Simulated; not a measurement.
# What goes wrong in a band-gap calculation: KBr (Fm-3m)

A sound PBE run on KBr (Fm-3m) is set beside faulty ones.

Calculated with an electronic-structure code; DFT, PBE, plane waves, PAW.

In doubt: too few empty bands were carried (step 6), so the values of those runs are not to be relied on.

## (1) Set-up

It takes space group Fm-3m (No. 225, cubic). Conventional cell: a = 6.600 Å, b = 6.600 Å, c = 6.600 Å, α = 90.00°, β = 90.00°, γ = 90.00°. Nearest to K lie 6 Br at 3.30 Å. Nearest to Br lie 6 K at 3.30 Å. Farther neighbours and most contacts between anions are not listed.

The cell and positions come from the Crystallography Open Database and are kept as given unless a step says otherwise. The default PAW set here is soft_2. Its files were made with PBE.

## (2) The sound run: PBE bands

The cheap functional maps the bands first; the places of the edges decide which points the dearer methods must see.

The input, input.yaml:

```yaml
crystal:
  lattice:
    - [0.0, 3.3, 3.3]
    - [3.3, 0.0, 3.3]
    - [3.3, 3.3, 0.0]
  atoms:
    - { symbol: K, position: [0.0, 0.0, 0.0] }
    - { symbol: Br, position: [0.5, 0.5, 0.5] }
kpoints:
  mp_grid: { grid: [6, 6, 6] }
  band_path:
    path:
      - [[0.0, 0.0, 0.0], [0.5, 0.0, 0.5], [0.625, 0.25, 0.625]]
      - [[0.375, 0.375, 0.75], [0.0, 0.0, 0.0], [0.5, 0.5, 0.5], [0.5, 0.25, 0.75], [0.5, 0.0, 0.5]]
    npoints: 10
hamiltonian:
  xc: pbe
scf:
  occupations: { method: fermi_dirac, width: 0.02 }
  n_extra_bands: 4
output:
  eigenvalues: true
  write_density: true
  write_potential: true
  elf: true
  volumetric_format: npy
```

Started as:

```bash
dft run input.yaml --threads 3 --pin off --max-ram 92160MiB --backend cuda --events-out ev --progress --plain --runs-dir out --devices 1 --max-vram 13GiB
```

Numbers of over 12 decimals in the logs are rounded to 6 here.

Output:

```text
scf.n_extra_bands = 4 over 8 filled bands (N_el = 16.0): the run solves 12 bands
GPUs: using 1 of 1 available (devices: 1).
Engine: dft, x86_64-unknown-linux-gnu
Pseudopotentials: kind: paw
Pseudopotential: K, paw, valence charge 9, recommended cutoff 420 eV (normal), K.paw
Pseudopotential: Br, paw, valence charge 7, recommended cutoff 420 eV (normal), Br.paw
Functional definition: PBE
  parameter kappa = 0.804
  parameter beta = 0.066725
  exchange = pbe_x(kappa = kappa, mu = beta*pi^2/3)
  correlation = pbe_c(beta = beta)
device memory: the entry about to start is reckoned to put 0.7 GiB on a device that reports 45.4 GiB free (of which the cap on the GPU budget leaves the run 13.0 GiB)
GPU FFT provider: cuFFT
GPU libraries: cuBLAS 13.8.2, cuFFT 12.4.0, cuSOLVER 12.3.4
Crystal: 2 atoms, lattice volume = 71.874 Å³
Basis set: ecut = 420 eV, 1411 PW (Γ)
Bands: 12, of which v1, the nominal top of the filled ones, is band 8 counted from 1 (7 counted from 0)
Symmetry: 48 space group operations
Space group: Fm-3m (ITA 225), of the structure as read, at distance tolerance 4.2e-5 Å
k-points: 16 of 216
Non-local potential: K, projectors of the file, l = 0: 3, l = 1: 2, l = 2: 2
Non-local potential: Br, projectors of the file, l = 0: 2, l = 1: 2, l = 2: 2
PAW form: soft (Blöchl's): semilocal exchange-correlation on the pseudo side does not see the compensation charge
PAW one-centre angular grid: K, 110 points (default); XC on 64 Gauss nodes
PAW one-centre angular grid: Br, 110 points (default); XC on 64 Gauss nodes
Initial density: superposition of atomic densities (neutral atoms: chi_scale 0, normalization atom), corrected by the library's trained network
Initial wavefunctions: pseudopotential atomic-orbital guess
GPU buffer pool allocated for 32768 grid points (all kernels)
GPU transforms: local potential and band sums: pruned to the plane-wave sphere, on 30×32×32
Functional: x = pbe(κ = 0.804, μ = 0.219515), c = pbe(β = 0.066725)
SCF iter   1: F=—  HF=-4324.496841 eV  |F-HF|=—  |Δ(HF+E_count)|=         —  Δρ=1.69e-4  dr2=1.12e-5  ethr=1.77e-3  ⟨swp⟩=6.4  Hψ=1298  notcnv=0
preconditioner: auto → none  [insulator: Δε(μ)=4.426 eV  Ē_g=14.771 eV  σ=0.020 eV  W_gap=1.00  n_scr=14 (ndim 8)  ℏωp=16.4 eV  f_vac=0.056  D(μ)=0.00/eV (n_scr^D=0)  ε∞_Penn≈2.2]
SCF iter   2: F=—  HF=-4324.496620 eV  |F-HF|=—  |Δ(HF+E_count)|=   2.20e-4  Δρ=2.55e-4  dr2=8.36e-5  ethr=7.03e-8  ⟨swp⟩=3.4  Hψ=642  notcnv=0
SCF iter   3: F=—  HF=-4324.496605 eV  |F-HF|=—  |Δ(HF+E_count)|=   1.59e-5  Δρ=1.44e-4  dr2=2.51e-5  ethr=7.03e-8  ⟨swp⟩=2.0  Hψ=304  notcnv=0
SCF iter   4: F=—  HF=-4324.496606 eV  |F-HF|=—  |Δ(HF+E_count)|=   1.89e-6  Δρ=3.69e-5  dr2=1.62e-6  ethr=7.03e-8  ⟨swp⟩=2.0  Hψ=304  notcnv=0
SCF iter   5: F=—  HF=-4324.496606 eV  |F-HF|=—  |Δ(HF+E_count)|=   3.20e-7  Δρ=1.60e-5  dr2=3.14e-7  ethr=1.01e-8  ⟨swp⟩=2.0  Hψ=238  notcnv=0
SCF iter   6: F=-4324.496606 eV  HF=-4324.496606 eV  |F-HF|=6.13e-8  |Δ(HF+E_count)|=   9.24e-8  Δρ=7.62e-6  dr2=7.37e-8  ethr=6.25e-10  ⟨swp⟩=1.0  Hψ=526  notcnv=0
SCF 1 converged in 6 iterations: F = -4324.496606 eV  dr2 = 7.37e-8
[...]
device memory: the entry about to start is reckoned to put 1.0 GiB on a device that reports 44.5 GiB free (of which the cap on the GPU budget leaves the run 13.0 GiB)
NSCF: frozen V_eff on 62 k-points, pencils in batches of 32, up to order 56
SCF converged after 6 iterations
Free energy (F): -4324.496606 eV
Harris-Foulkes:  -4324.496606 eV  (|F-HF|=6.13e-8)
Internal energy: -4324.496606 eV  (E = F + TS)
E sigma→0 (E₀):  -4324.496606 eV
Fermi energy:    3.298836 eV
--- Per-component energies (eV) ---
  E_band       = -133.512535
  E_kinetic    = 388.473532
  E_local      = -838.837861  (includes V_loc(G=0)·N_el)
  E_nonlocal   = 82.864901
  E_hartree    = 272.000585
  E_xc         = -400.626087
  E_vxc        = -269.646362  (∫ρ·V_xc dr)
  E_paw        = -3028.385826  (= ΣΔE_a)
  E_vpaw       = -40.364717  (= ΣTr[D̂ρ^β])
  E_aug_tail   = -0.000004  (compensation charges beyond the density's cutoff)
  E_ewald      = -799.985846
  E_smearing   = -0.000000  (= −TS)
  E_closure    = 0.000000  (closes the sum)
  Σ components = -4324.496606   (vs F -4324.496606, Δ=0.00e0)
--- Band table (eV; the first three rows and the last of 16) ---
  k-point 0: bands = [... 4 lower, -10.1841, 1.0689, 1.0689, 1.0689, 5.5046, 8.6735, 8.6735, 8.6735]
  k-point 1: bands = [... 4 lower, -10.1156, 0.7036, 0.9803, 0.9803, 6.1605, 8.5336, 8.9963, 8.9963]
  k-point 2: bands = [... 4 lower, -9.9925, 0.1311, 0.8139, 0.8139, 7.2681, 8.7874, 9.8578, 9.8578]
  k-point 15: bands = [... 4 lower, -10.1192, 0.3623, 0.5928, 0.6211, 7.6652, 8.9937, 9.3619, 10.2985]
```

It took 9.3 s on 1 × NVIDIA H100 80GB HBM3 (shared by 6 runs) with 3 threads of AMD EPYC 7R13 (Zen 3), shared host; peak memory 0.9 GiB.

The column dr2 measures how far the density is from self-consistency, as an energy; F and HF (Harris–Foulkes) agree once it is small.

This step gave:

```yaml
filled_bands: 8
gap: 4.436 eV
valence_top_at: Γ
conduction_bottom_at: Γ
least_direct_gap: 4.436 eV
```

The gap is direct, at Γ.

## (3) Faulty input 1

input.yaml, the sections that differ from step 2:

```yaml
kpoints:
  mp_grid: { grid: [6, 6, 6] }
  band_path:
    path:
      - [0.0, 0.0, 0.0]
      - [0.5, 0.0, 0.5]
      - [0.625, 0.25, 0.625]
      - [0.375, 0.375, 0.75]
      - [0.5, 0.5, 0.5]
      - [0.5, 0.25, 0.75]
    npoints: 1
scf:
  occupations: { method: fermi_dirac, width: 0.05 }
  n_extra_bands: 4
  max_iter: 60
output:
  eigenvalues: true
total_charge: -1
# crystal, hamiltonian: as in step 2
```

Output:

```text
[...]
GPUs: using 1 of 1 available (devices: 1).
[...]
GPU FFT provider: cuFFT
GPU libraries: cuBLAS 13.8.2, cuFFT 12.4.0, cuSOLVER 12.3.4
Crystal: 2 atoms, lattice volume = 71.874 Å³
Basis set: ecut = 420 eV, 1411 PW (Γ)
Bands: 13, of which v1, the nominal top of the filled ones, is band 9 counted from 1 (8 counted from 0)
Symmetry: 48 space group operations
[...]
k-points: 16 of 216
[...]
GPU buffer pool allocated for 32768 grid points (all kernels)
[...]
SCF iter   1: F=—  HF=-4319.242559 eV  |F-HF|=—  |Δ(HF+E_count)|=         —  Δρ=5.89e-2  dr2=3.58e0  ethr=1.77e-3  ⟨swp⟩=5.9  Hψ=1314  notcnv=0
[...]
SCF iter   8: F=-4317.900731 eV  HF=-4317.900731 eV  |F-HF|=4.23e-9  |Δ(HF+E_count)|=   2.48e-7  Δρ=3.26e-6  dr2=7.23e-9  ethr=5.88e-10  ⟨swp⟩=3.5  Hψ=994  notcnv=0
SCF 1 converged in 8 iterations: F = -4317.900731 eV  dr2 = 7.23e-9
[...]
NSCF: frozen V_eff on 6 k-points
SCF converged after 8 iterations
Free energy (F): -4317.900731 eV
[...]
Internal energy: -4317.886628 eV  (E = F + TS)
E sigma→0 (E₀):  -4317.893680 eV
Entropy (-TS):   -0.014103 eV (-7.052 meV/atom)
Fermi energy:    6.730747 eV
[...]
--- Band table (eV; the first three rows and the last of 16) ---
  k-point 0: bands = [... 5 lower, 0.6533, 0.6533, 0.6533, 4.5016, 7.9778, 7.9778, 7.9778, 9.0219]
  k-point 1: bands = [... 5 lower, 0.2394, 0.5602, 0.5602, 5.1893, 7.7185, 8.3104, 8.3104, 9.3722]
  k-point 2: bands = [... 5 lower, -0.3815, 0.3861, 0.3861, 6.2700, 7.8906, 9.1973, 9.1973, 10.2301]
  k-point 15: bands = [... 5 lower, -0.1321, 0.1448, 0.1583, 6.7421, 8.2976, 8.4064, 9.7629, 10.6328]
```

Run time: 6.9 s. Hardware: 1 × NVIDIA H100 80GB HBM3 (shared by 6 runs) with 3 threads; peak memory 0.89 GiB.

It printed:

| Property | Result |
| --- | --- |
| Fermi energy | 6.731 eV |

Q: What is the fault?

The run ended normally, though the input holds a fault or crude settings.

The fault: a charged cell. The added or removed charge fills or empties states, and the cell is no longer the neutral crystal; it is another system.

## (4) Faulty input 2

input.yaml, as its differences from that of step 3:

```diff
@@ -22,7 +22,6 @@
 scf:
-  occupations: { method: fermi_dirac, width: 0.05 }
+  occupations: { method: fixed }
   n_extra_bands: 4
-  max_iter: 60
+  max_iter: 3
 output:
   eigenvalues: true
-total_charge: -1
```

Output:

```text
scf.n_extra_bands = 4 over 8 filled bands (N_el = 16.0): the run solves 12 bands
GPUs: using 1 of 1 available (devices: 1).
Engine: dft, x86_64-unknown-linux-gnu
Pseudopotentials: kind: paw
Pseudopotential: K, paw, valence charge 9, recommended cutoff 420 eV (normal), K.paw
Pseudopotential: Br, paw, valence charge 7, recommended cutoff 420 eV (normal), Br.paw
Functional definition: PBE
  parameter kappa = 0.804
  parameter beta = 0.066725
  exchange = pbe_x(kappa = kappa, mu = beta*pi^2/3)
  correlation = pbe_c(beta = beta)
device memory: the entry about to start is reckoned to put 0.7 GiB on a device that reports 33.3 GiB free (of which the cap on the GPU budget leaves the run 13.0 GiB)
GPU FFT provider: cuFFT
GPU libraries: cuBLAS 13.8.2, cuFFT 12.4.0, cuSOLVER 12.3.4
Crystal: 2 atoms, lattice volume = 71.874 Å³
Basis set: ecut = 420 eV, 1411 PW (Γ)
Bands: 12, of which v1, the nominal top of the filled ones, is band 8 counted from 1 (7 counted from 0)
Symmetry: 48 space group operations
Space group: Fm-3m (ITA 225), of the structure as read, at distance tolerance 4.2e-5 Å
k-points: 16 of 216
Non-local potential: K, projectors of the file, l = 0: 3, l = 1: 2, l = 2: 2
Non-local potential: Br, projectors of the file, l = 0: 2, l = 1: 2, l = 2: 2
PAW form: soft (Blöchl's): semilocal exchange-correlation on the pseudo side does not see the compensation charge
PAW one-centre angular grid: K, 110 points (default); XC on 64 Gauss nodes
PAW one-centre angular grid: Br, 110 points (default); XC on 64 Gauss nodes
Initial density: superposition of atomic densities (neutral atoms: chi_scale 0, normalization atom), corrected by the library's trained network
Initial wavefunctions: pseudopotential atomic-orbital guess
GPU buffer pool allocated for 32768 grid points (all kernels)
GPU transforms: local potential and band sums: pruned to the plane-wave sphere, on 30×32×32
Functional: x = pbe(κ = 0.804, μ = 0.219515), c = pbe(β = 0.066725)
SCF iter   1: F=—  HF=-4324.496555 eV  |F-HF|=—  |Δ(HF+E_count)|=         —  Δρ=2.36e-4  dr2=6.29e-5  ethr=1.77e-3  ⟨swp⟩=6.9  Hψ=2650  notcnv=0
preconditioner: auto → none  [insulator: Δε(μ)=4.426 eV  Ē_g=14.771 eV  n_scr=14 (ndim 8)  ℏωp=16.4 eV  f_vac=0.056  ε∞_Penn≈2.2]
SCF iter   2: F=—  HF=-4324.496591 eV  |F-HF|=—  |Δ(HF+E_count)|=   3.56e-5  Δρ=8.27e-5  dr2=2.54e-6  ethr=3.93e-7  ⟨swp⟩=3.2  Hψ=1034  notcnv=0
SCF iter   3: F=—  HF=-4324.496602 eV  |F-HF|=—  |Δ(HF+E_count)|=   1.10e-5  Δρ=3.91e-5  dr2=5.77e-7  ethr=1.59e-8  ⟨swp⟩=2.1  Hψ=752  notcnv=0
Error: did not converge after 3 iterations: dr2 = 5.77e-7 (threshold 1.00e-7), under the density mixer `msr1`, which `scf.mixing.algorithm: auto` chose by the deck's other keys (type `scf.mixing.algorithm: msr1` to keep it); at k-index 0, counted from 0 in this SCF's own list of k-points, the highest band that the last eigensolve's fill by count filled, 1.069293 eV, and the lowest that it left empty, 5.503691 eV, lay [...]
```

Wall time 5.1 s (1 × NVIDIA H100 80GB HBM3 (shared by 6 runs) with 3 threads); peak memory 0.85 GiB.

What is wrong here?

The run stopped without converging, so none of its numbers is a property of the system.

The program's message: “Error: did not converge after 3 iterations: dr2 = 5.77e-7 (threshold 1.00e-7), under the density mixer `msr1`, which `scf.mixing.algorithm: auto` chose by the deck's other keys (type `scf.mixing.algor …”

The fault: too few SCF iterations. The loop ends before the density is self-consistent.

## (5) Faulty input 3

input.yaml, as its differences from that of step 4:

```diff
@@ -22,6 +22,12 @@
 scf:
-  occupations: { method: fixed }
+  occupations: { method: fermi_dirac, width: 0.02 }
   n_extra_bands: 4
-  max_iter: 3
+  max_iter: 60
 output:
   eigenvalues: true
+  write_density: true
+  write_potential: true
+  elf: true
+  volumetric_format: npy
+basis:
+  ecutwfc: 60
```

Output:

```text
Warning: basis.ecutwfc = 60 eV is below the records' recommended 420 eV, and the density's cutoff is lower with it unless basis.ecutrho_ratio is high enough to keep the records' density cutoff: compare with a run at a higher cutoff
Warning: basis.ecutrho_ratio 4 (ecutrho = 240 eV, dense FFT grid 12×12×12): the grid does not resolve the core-correction charge of Br (measure 13.78 e/Å^2.5), K (1.33); warned from 0.08. The energy and each atom's force then go with where the atoms sit on the grid: [figures from the program's tests cut] If this deck is also warned that a cutoff or its ratio is below what is recommended, mend that before anything bel [...]
[...]
GPUs: using 1 of 1 available (devices: 1).
[...]
GPU FFT provider: cuFFT
GPU libraries: cuBLAS 13.8.2, cuFFT 12.4.0, cuSOLVER 12.3.4
Crystal: 2 atoms, lattice volume = 71.874 Å³
Basis set: ecut = 60 eV, 65 PW (Γ)
Bands: 12, of which v1, the nominal top of the filled ones, is band 8 counted from 1 (7 counted from 0)
Symmetry: 48 space group operations
[...]
k-points: 16 of 216
[...]
GPU buffer pool allocated for 1728 grid points (all kernels)
GPU transforms: local potential and band sums: the whole-box path, slower on large boxes, on 12×12×12 (no pruned transform is built for box sides of 12 points)
[...]
SCF iter   1: F=—  HF=-4247.105613 eV  |F-HF|=—  |Δ(HF+E_count)|=         —  Δρ=2.71e-1  dr2=4.51e1  ethr=1.77e-3  ⟨swp⟩=4.3  Hψ=946  notcnv=0
[...]
SCF iter   7: F=-4221.088647 eV  HF=-4221.088647 eV  |F-HF|=1.08e-8  |Δ(HF+E_count)|=   1.08e-7  Δρ=3.43e-6  dr2=1.40e-8  ethr=6.25e-10  ⟨swp⟩=3.1  Hψ=727  notcnv=0
SCF 1 converged in 7 iterations: F = -4221.088647 eV  dr2 = 1.40e-8
[...]
WARN: The input density's exchange-correlation potential varies sharply where the density is thin. Do not read a vacuum level from v_tot or v_xc, or from such a field of the output density. On a cell that repeats whose density bears no net charge and no dipole along the vacuum's axis use v_es (v_loc + v_h of the components); under efield.dipole_correction with no amplitude use v_es + v_field, which holds any external [...]
SCF converged after 7 iterations
Free energy (F): -4221.088647 eV
[...]
Internal energy: -4221.088647 eV  (E = F + TS)
E sigma→0 (E₀):  -4221.088647 eV
Fermi energy:    4.087989 eV
[...]
--- Band table (eV; the first three rows and the last of 16) ---
  k-point 0: bands = [... 4 lower, -7.6679, 2.4414, 2.4414, 2.4414, 5.6604, 10.0025, 10.0025, 10.0025]
  k-point 1: bands = [... 4 lower, -7.5620, 1.9300, 2.4585, 2.4585, 6.6134, 9.6303, 10.3547, 10.3547]
  k-point 2: bands = [... 4 lower, -7.4345, 0.6473, 1.8865, 1.8865, 8.0708, 9.6655, 11.3001, 11.3001]
  k-point 15: bands = [... 4 lower, -7.4553, 1.5711, 1.6452, 2.0793, 8.4801, 8.5456, 10.4045, 12.5031]
```

It took 7.2 s on 1 × NVIDIA H100 80GB HBM3 (shared by 6 runs) with 3 threads; peak memory 0.86 GiB.

It printed:

| Quantity | Value |
| --- | --- |
| Fermi energy | 4.088 eV |
| gap | 3.202 eV |
| least direct gap | 3.219 eV |

**Question.** What is the fault?

The run ended normally, though the input holds a fault or crude settings.

The fault: cutoff far too low. The basis can't hold the pseudo-orbitals, so levels and energy are far off. The gap by band count reads 3.20 eV against 4.44 eV.

## (6) Faulty input 4

input.yaml, as its differences from that of step 5:

```diff
@@ -22,5 +22,4 @@
 scf:
-  occupations: { method: fermi_dirac, width: 0.02 }
-  n_extra_bands: 4
-  max_iter: 60
+  occupations: { method: fermi_dirac, width: 2.5 }
+  n_extra_bands: 12
 output:
@@ -31,3 +30 @@
   volumetric_format: npy
-basis:
-  ecutwfc: 60
```

Output:

```text
[...]
GPUs: using 1 of 1 available (devices: 1).
[...]
GPU FFT provider: cuFFT
GPU libraries: cuBLAS 13.8.2, cuFFT 12.4.0, cuSOLVER 12.3.4
Crystal: 2 atoms, lattice volume = 71.874 Å³
Basis set: ecut = 420 eV, 1411 PW (Γ)
Bands: 20, of which v1, the nominal top of the filled ones, is band 8 counted from 1 (7 counted from 0)
Symmetry: 48 space group operations
[...]
k-points: 16 of 216
[...]
GPU buffer pool allocated for 32768 grid points (all kernels)
[...]
SCF iter   1: F=—  HF=-4331.869604 eV  |F-HF|=—  |Δ(HF+E_count)|=         —  Δρ=3.54e-2  dr2=2.58e0  ethr=1.77e-3  ⟨swp⟩=6.2  Hψ=1800  notcnv=0
[...]
SCF iter   8: F=-4331.147903 eV  HF=-4331.147903 eV  |F-HF|=5.76e-9  |Δ(HF+E_count)|=   4.43e-7  Δρ=3.12e-6  dr2=8.79e-9  ethr=6.25e-10  ⟨swp⟩=3.6  Hψ=1168  notcnv=0
WARN: the bands leave out some 1.026e-2 electrons a cell, over the threshold 1e-3 (by scf.eigensolver.empty_state_threshold): the first level above them, at 16.2684 eV, would hold 9.806e-3 of 2 at k-index 2, k = (0.0000, 0.0000, 0.3333) — raise scf.n_extra_bands (try 49 bands in all)
SCF 1 converged in 8 iterations: F = -4331.147903 eV  dr2 = 8.79e-9
[...]
SCF converged after 8 iterations
Free energy (F): -4331.147903 eV
[...]
Internal energy: -4313.371531 eV  (E = F + TS)
E sigma→0 (E₀):  -4322.259717 eV
Entropy (-TS):   -17.776372 eV (-8888.186 meV/atom)
Fermi energy:    2.985817 eV
[...]
--- Band table (eV; the first three rows and the last of 16) ---
  k-point 0: bands = [... 4 lower, -9.2702, -0.4384, -0.4384, -0.4384, 4.9987, 8.5406, 8.5406, 8.5406, ... 8 higher]
  k-point 1: bands = [... 4 lower, -9.2590, -0.7118, -0.5074, -0.5074, 5.5913, 8.2659, 8.8723, 8.8723, ... 8 higher]
  k-point 2: bands = [... 4 lower, -9.2363, -1.1688, -0.6395, -0.6395, 6.7076, 8.2751, 9.7554, 9.7554, ... 8 higher]
  k-point 15: bands = [... 4 lower, -9.2690, -0.9562, -0.8089, -0.7633, 7.2676, 8.6965, 8.7819, 10.2670, ... 8 higher]
```

Wall time 7.9 s (1 × NVIDIA H100 80GB HBM3 (shared by 6 runs) with 3 threads); peak memory 0.9 GiB.

It printed:

```
Fermi energy     : 2.986 eV
gap              : 5.437 eV
least direct gap : 5.437 eV
```

What is the fault?

The run ended normally, though the input holds a fault or crude settings.

The fault: smearing of electronvolts. Such a width moves electrons across the gap and changes the density. The gap by band count reads 5.44 eV against 4.44 eV.

## (7) What came out

```json
{
 "sound run": "gap 4.44 eV",
 "a charged cell": "converged",
 "too few SCF iterations": "not converged",
 "cutoff far too low": "converged, gap 3.20 eV",
 "smearing of electronvolts": "converged, gap 5.44 eV"
}
```

2 of the 4 faulty inputs ran to the end and printed a gap: a normal exit is no proof of a sound input, and warnings, forces and pressure in the log are worth a look.

[Paths, hosts, dates, memory and timing lines, banners, echoed tables and standing remarks are left out of the program output.]

[Logs are printed without paths, hosts, clocks, repeated set-up lines and the standing remarks that a program may print on its own settings, such as how far it seeks lower states.]

[Runs of the session that timed out or met a known fault of the program may be left out.]

[Cells called generated may have been cut or substituted from an entry of the Crystallography Open Database or the Materials Project.]

[Hosts, paths, dates, database ids (printed as entryN), source tags and the programs' standing remarks are cut or masked in the printed files.]
